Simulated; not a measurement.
## Second-order optical response of SbAs (model structure)

Aim: the second-order susceptibility of SbAs (model structure), which has no centre of inversion. The structure is a model built here, which may or may not match a known phase.

Method: DFT, PBE, plane-wave PAW, default files, scalar-relativistic, independent-particle optical response without local fields.

## Step 1: Starting point

The cell holds 2 atoms: 1 Sb and 1 As. Cell: a = 4.048 Å, b = 4.048 Å, c = 26.632 Å, α = 90.0°, β = 90.0°, γ = 60.0°. All Bi replaced by As in a single layer of BiSb. Vacuum lies along c. The height across the vacuum is the one that the program set for its solve, not the one typed.

## Step 2: Relaxation

The structure was built or cut out here, so it is relaxed before any spectrum is computed.

This step: DFT, PBE, plane-wave PAW, default files, scalar-relativistic, relaxation.

The input, input.yaml:

```yaml
crystal:
  lattice:
    - [4.04766922, 0.0, 0.0]
    - [2.02383461, 3.50538437, 0.0]
    - [0.0, 0.0, 17.55749934]
  atoms:
    - { symbol: Sb, position: [0.0, 0.0, 0.54032064] }
    - { symbol: As, position: [0.33333333, 0.33333333, 0.45967936] }
  periodic: [true, true, false]
kpoints:
  mp_grid: { grid: [8, 8, 1] }
scf:
  occupations: { method: fermi_dirac, width: 0.05 }
hamiltonian:
  xc: pbe
  pseudopotentials: { kind: paw }
output:
  forces: true
  stress: true
relax:
  f_tol: 0.02
  max_steps: 50
  cell: {}
```

Run with:

```bash
$ dft run input.yaml --threads 4 --pin off --max-ram 8192MiB --backend cpu --events-out ev --progress --plain --runs-dir out
```

Numbers of over 12 decimals in the logs are rounded to 6 here.

What it wrote:

```text
[...]
--- Relaxed structure (6 steps of the walk, 5 accepted, 1 SCFs on fresh bases) ---
  F+E_penalty+E_count = -11340.53441482 eV   max|allowed force component| = 4.370e-4 eV/Å   (the final SCF, on the basis selected at the relaxed cell)
  cell:  # Å, volume = 345.0825 Å³
    - [3.868090, 0, 0]
    - [1.934045, 3.349864, 0]
    - [0, 0, 26.631718]
  atoms:
    - { symbol: Sb, position: [-7.425666477206412e-17, -1.8293714314682055e-18, 0.357937] }
    - { symbol: As, position: [0.333333, 0.333333, 0.301333] }
[key lines of the parts left out:]
SCF converged after 7 iterations
Free energy (F): -11340.534415 eV
Fermi energy:    -4.408671 eV
P = ½ c Tr σ = -0.0047 N/m
```

Elapsed: 15 s, on 4 threads of Intel Xeon Platinum 8488C (Sapphire Rapids), shared host; peak memory 0.76 GiB.

With the open boundary the program solves in a cell lengthened to 26.6 Å along the normal; volumes below are of that cell.

Relaxation path:

| step | energy less that of the first step (eV) | largest force component (eV/Å) | volume (Å³) |
| --- | --- | --- | --- |
| 1 | 0.0000 | 0.3343 | 377.87 |
| 2 | 0.0211 | 1.3365 | 353.68 |
| 3 | -0.0496 | 0.1257 | 365.99 |
| 4 | -0.0763 | 0.3023 | 351.19 |
| 5 | -0.0840 | 0.0176 | 345.61 |
| 6 | -0.0841 | 0.0006 | 345.08 |
| 7* | -0.0832 | 0.0004 | 345.08 |

Relaxation steps marked * repeat the geometry before them on a plane-wave basis chosen anew for their cell, so energy and pressure can jump there. Relaxation step 2 was tried and not accepted.

Forces are held to the 6 operations that the run works with; a distortion that breaks them can't arise in this run.

```csv
cell as run,before,after,change
a (Å),4.048,3.868,-4.4 %
b (Å),4.048,3.868,-4.4 %
```

The atoms that moved most (Å, along periodic axes as changes of fractional coordinates times the final cell, across vacuum about the mean position):

```csv
atom,dx,dy,dz,length
Sb1,0.000,0.000,0.046,0.046
As2,0.000,0.000,-0.046,0.046
```

The relaxed structure:

```
Sb As
1.0
     3.86809    0.00000    0.00000
     1.93404    3.34986    0.00000
     0.00000    0.00000   26.63172
Sb As
1 1
Cartesian
  0.0000 0.0000 9.5325
  1.9340 1.1166 8.0250
```

The relaxation ends with a largest force component of 4.4e-4 eV/Å.

## Step 3: Ground state and bands

The self-consistent density comes first; it also tells whether there is a gap, which decides the occupations and the need for a Drude term.

This step: DFT, PBE, plane-wave PAW, default files, scalar-relativistic, ground state.

The input, input.yaml:

```yaml
crystal:
  lattice:
    - [3.8680899683, 0.0, 0.0]
    - [1.9340449841, 3.3498641767, 0.0]
    - [0.0, 0.0, 26.6317184408]
  atoms:
    - { symbol: Sb, position: [0.0, 0.0, 0.3579373131] }
    - { symbol: As, position: [0.3333333333, 0.3333333333, 0.3013329244] }
  periodic: [true, true, false]
kpoints:
  mp_grid: { grid: [8, 8, 1] }
  band_path:
    path:
      - [0.0, 0.0, 0.0]
      - [0.0, -0.5, 0.0]
      - [0.33333333, -0.33333333, 0.0]
      - [0.0, 0.0, 0.0]
    npoints: 20
scf:
  occupations: { method: fermi_dirac, width: 0.05 }
  n_extra_bands: 6
hamiltonian:
  xc: pbe
  pseudopotentials: { kind: paw }
output:
  forces: true
  stress: true
  populations: true
  write_bands: true
  write_density: true
  write_potential: true
  elf: true
  volumetric_format: npy
```

What it wrote:

```text
[...]
Crystal: 2 atoms, lattice volume = 345.083 Å³
Basis set: ecut = 420 eV, 6809 PW (Γ), exchange–correlation on 54×54×360 points (8 copies of the dense FFT grid, shifted against one another)
Bands: 21, of which v1, the nominal top of the filled ones, is band 15 counted from 1 (14 counted from 0)
[...]
k-points: 10 of 64 (time reversal used)
[...]
SCF 1 converged in 9 iterations: F = -11340.534415 eV  dr2 = 9.04e-9
[...]
SCF converged after 9 iterations
Free energy (F): -11340.534415 eV
[...]
Fermi energy:    -4.408533 eV
[...]
```

It took 4.7 s on 4 threads; peak memory 0.82 GiB; 18 s of CPU time.

This step gave:

| Quantity | Value |
| --- | --- |
| free energy | -11340.5344 eV |
| Fermi energy | -4.409 eV |
| gap by band count | 1.577 eV |
| electrons | 30 |
| symmetry operations | 6 |
| gap on the path | 1.504 eV |
| least direct gap on the path | 1.738 eV |

There is a gap, 1.50 eV on the path.

## Step 4: Spectrum

The spectrum is a sum over vertical transitions between filled and empty bands at the fixed density, so many empty bands are needed.

This step: DFT, PBE, plane-wave PAW, default files, scalar-relativistic, independent-particle optical response without local fields.

input.yaml, the sections that differ from step 3:

```yaml
kpoints:
  mp_grid: { grid: [8, 8, 1] }
scf:
  occupations: { method: fixed }
output:
  optics:
    e_range: [0, 20]
    de: 0.05
    sigma: 0.1
    nscf_kmesh: { grid: [15, 15, 1] }
    bands: { spectra_wanted_up_to: 20 }
# crystal, hamiltonian: as in step 3
```

What it wrote:

```text
[...]
Crystal: 2 atoms, lattice volume = 345.083 Å³
Basis set: ecut = 420 eV, 6809 PW (Γ)
Bands: 19, of which v1, the nominal top of the filled ones, is band 15 counted from 1 (14 counted from 0)
Symmetry: 6 space group operations
[...]
k-points: 10 of 64 (time reversal used)
[...]
SCF iter   1: F=—  HF=-11340.539624 eV  |F-HF|=—  |Δ(HF+E_count)|=         —  Δρ=1.18e-3  dr2=5.20e-2  ethr=1.77e-3  ⟨swp⟩=7.4  Hψ=993  notcnv=0  defer=17
[...]
SCF iter  10: F=-11340.534424 eV  HF=-11340.534424 eV  |F-HF|=3.09e-11  |Δ(HF+E_count)|=  3.53e-10  Δρ=3.36e-8  dr2=6.82e-12  ethr=1.00e-12  ⟨swp⟩=17.4  Hψ=1182  notcnv=0
SCF 1 converged in 10 iterations: F = -11340.534424 eV  dr2 = 6.82e-12
[...]
NSCF: frozen V_eff on 27 k-points
[...]
output.optics: what the bands over the 111 summed would add to eps1, eps2 and the energy-loss function is held between a lower and an upper bound (4 Lanczos steps). eps1, eps2 and their loss function (loss_summed_bands) are given on every row as the summed bands alone make them. Along an axis, on a row where the two bounds hold the loss function to about 1 % of the greater of itself and 0.5 % of |1/eps|, its cell (loss_completed) is given, with the completed eps1 and eps2 that it is formed of (a cell that is left empty reads nan in the table and null in the record). The two bounds hold it so along every axis on all 401 rows up to 20.000 eV. [rest of the remark cut]
SCF converged after 10 iterations
Free energy (F): -11340.534424 eV
[...]
Internal energy: -11340.534424 eV  (E = F + TS)
E sigma→0 (E₀):  -11340.534424 eV
Fermi energy:    -5.162244 eV
[...]
--- Band table (eV; the first three rows and the last of 10) ---
  k-point 0: bands = [... 11 lower, -11.8236, -5.6639, -5.1622, -5.1622, -3.4238, -1.8462, -1.8462, -0.6161]
  k-point 1: bands = [... 11 lower, -11.8145, -6.5037, -5.5896, -5.5164, -2.8149, -1.8603 (-1.8603°), -1.5157, -0.3712]
  k-point 2: bands = [... 11 lower, -11.9833, -7.9477, -6.1487, -5.5787, -3.5326, -1.2900 (-1.2900°), -1.1138, 0.1369]
  k-point 9: bands = [... 11 lower, -13.4619, -8.8193, -7.2981, -6.6486, -3.2069, -1.4921, -0.8916, 1.8245]
  ° read free of the cell's end (the report's vacuum.weakly_bound_levels)
```

The job ended after 44 s (4 threads; peak memory 1.6 GiB; 2.9 min of CPU time).

The column dr2 measures how far the density is from self-consistency, as an energy; F and HF (Harris–Foulkes) agree once it is small.

This step gave:

* static polarisability along x: 5.476 Å
* onset (0.5 % absorbance, or the direct gap if higher): 1.738 eV
* strongest absorbance peak: 3.355 eV
* peak absorbance: 24.19 %
* least direct gap on the mesh: 1.738 eV
* bands summed: 111
* spectra valid up to: 26.78 eV
* program's estimate of the k-sum error in Im epsilon: 0.06 %
* electrons in the f-sum: 15.50

The absorbance of the free sheet, E ∥ x or y has structure finer than the step of the table below, so its rows give means over 1 eV, whole bins alone (the curve runs from 0 to 20 eV). Peaks (eV: height): 2.7: 22.5, 3.4: 24.2, 4.2: 14.9.

Table of absorbance of the free sheet, E ∥ x or y by photon energy; means over each step:

| photon energy (eV) | absorbance of the free sheet, E ∥ x or y (%) |
| --- | --- |
| 1 | 2.5e-5 |
| 2 | 4.13 |
| 3 | 18.3 |
| 4 | 13.2 |
| 5 | 10.6 |
| 6 | 4.14 |
| 7 | 4.13 |
| 8 | 3.80 |
| 9 | 3.27 |
| 10 | 3.42 |
| 11 | 2.31 |
| 12 | 1.60 |
| 13 | 1.30 |
| 14 | 1.44 |
| 15 | 1.25 |
| 16 | 0.846 |
| 17 | 0.584 |
| 18 | 0.475 |
| 19 | 0.447 |

## Step 5: Second-order susceptibility

Perturbation theory gives the static χ(2) as a third derivative of the energy, with local fields and without empty bands; it vanishes with a centre of inversion.

This step: DFT, PBE, plane-wave PAW, default files, scalar-relativistic, static second-order response by perturbation theory.

input.yaml, the sections that differ from step 4:

```yaml
dielectric:
  raman: true
# crystal, kpoints, scf, hamiltonian: as in step 4
# output: removed
```

What it wrote:

```text
[...]
Crystal: 2 atoms, lattice volume = 345.083 Å³
Basis set: ecut = 420 eV, 6809 PW (Γ), exchange–correlation on 54×54×360 points (8 copies of the dense FFT grid, shifted against one another)
Bands: 19, of which v1, the nominal top of the filled ones, is band 15 counted from 1 (14 counted from 0)
[...]
k-points: 21 of 64 (irreducible under 2 space group operations, time reversal used)
[...]
SCF 1 converged in 9 iterations: F = -11340.534415 eV  dr2 = 7.00e-11
[...]
DFPT response loops at Γ: preconditioner auto → none (the input reference at scf.mixing.eps_inf says where Resta's filter doesn't serve); β = 0.50; Broyden in place of MSR1
[...]
Bands: 16, of which v1, the nominal top of the filled ones, is band 15 counted from 1 (14 counted from 0)
k-points: 136
[...]
SCF 1 converged in 7 iterations: F = -11340.536008 eV  dr2 = 1.08e-11
[...]
SCF converged after 9 iterations
Free energy (F): -11340.534415 eV
[...]
Fermi energy:    -5.162306 eV
[...]
ε∞ (high-frequency dielectric tensor):
[...]
α∞ (the layer's polarisability for a field applied outside it; Å, Gaussian; ε∞ is over the cell's 26.632 Å):
[...]
solved inside a basis spanned on kpoints, on 16×16×2 k-points transformed towards the longest dipole: ε∞ is read to err by 1.3e-2, Z* by 1.6e-2 e (field_mesh: kpoints solves on kpoints); Z* is corrected for what the basis lacks
[...]
```

The job ended after 5.2 min (4 threads; peak memory 2.5 GiB).

This step gave:

* largest chi(2) component at low energy: 63.15 nm pm/V

Static second-order susceptibility; symmetry ties some of these components together, cell value times cell height. Chi2, by row:

| component | χ(2) (nm·pm/V) |
| --- | --- |
| xxy | 63.15 |
| xxz | -1.13 |
| yyy | -63.15 |
| yyz | -1.13 |

## Step 6: What came out

- gap on the path: 1.50 eV
- least direct gap on the path: 1.74 eV
- static polarisability along x: 5.48 Å
- onset (0.5 % absorbance, or the direct gap if higher): 1.74 eV
- strongest absorbance peak: 3.36 eV
- peak absorbance: 24.2 %
- largest chi(2) component at low energy (second-order susceptibility): 63.1 nm pm/V

**Reading.** The largest component at low energy is 63.1 nm pm/V. In the base spectrum excitons and phonon-assisted transitions are missing, and so are local fields; PBE gaps are as a rule too small, which pulls the onset down and the polarisability up. In the base run ε includes the program's bounded estimate of what the bands above those summed add. Spin-orbit coupling is left out although heavy atoms are present. In the base run the cell is 26.6 Å high, and the in-plane polarisability is (ε − 1) times that height over 4π; a run in another cell uses its own height. Besides steps told in other documents, this task had 1 step that the program refused or didn't finish; those not told in a step above aren't shown.

[Logs are printed without paths, hosts, clocks, repeated set-up lines and the standing remarks that a program may print on its own settings, such as how far it seeks lower states.]

[Hosts, paths, dates, database ids (printed as entryN), source tags and the programs' standing remarks are cut or masked in the printed files.]
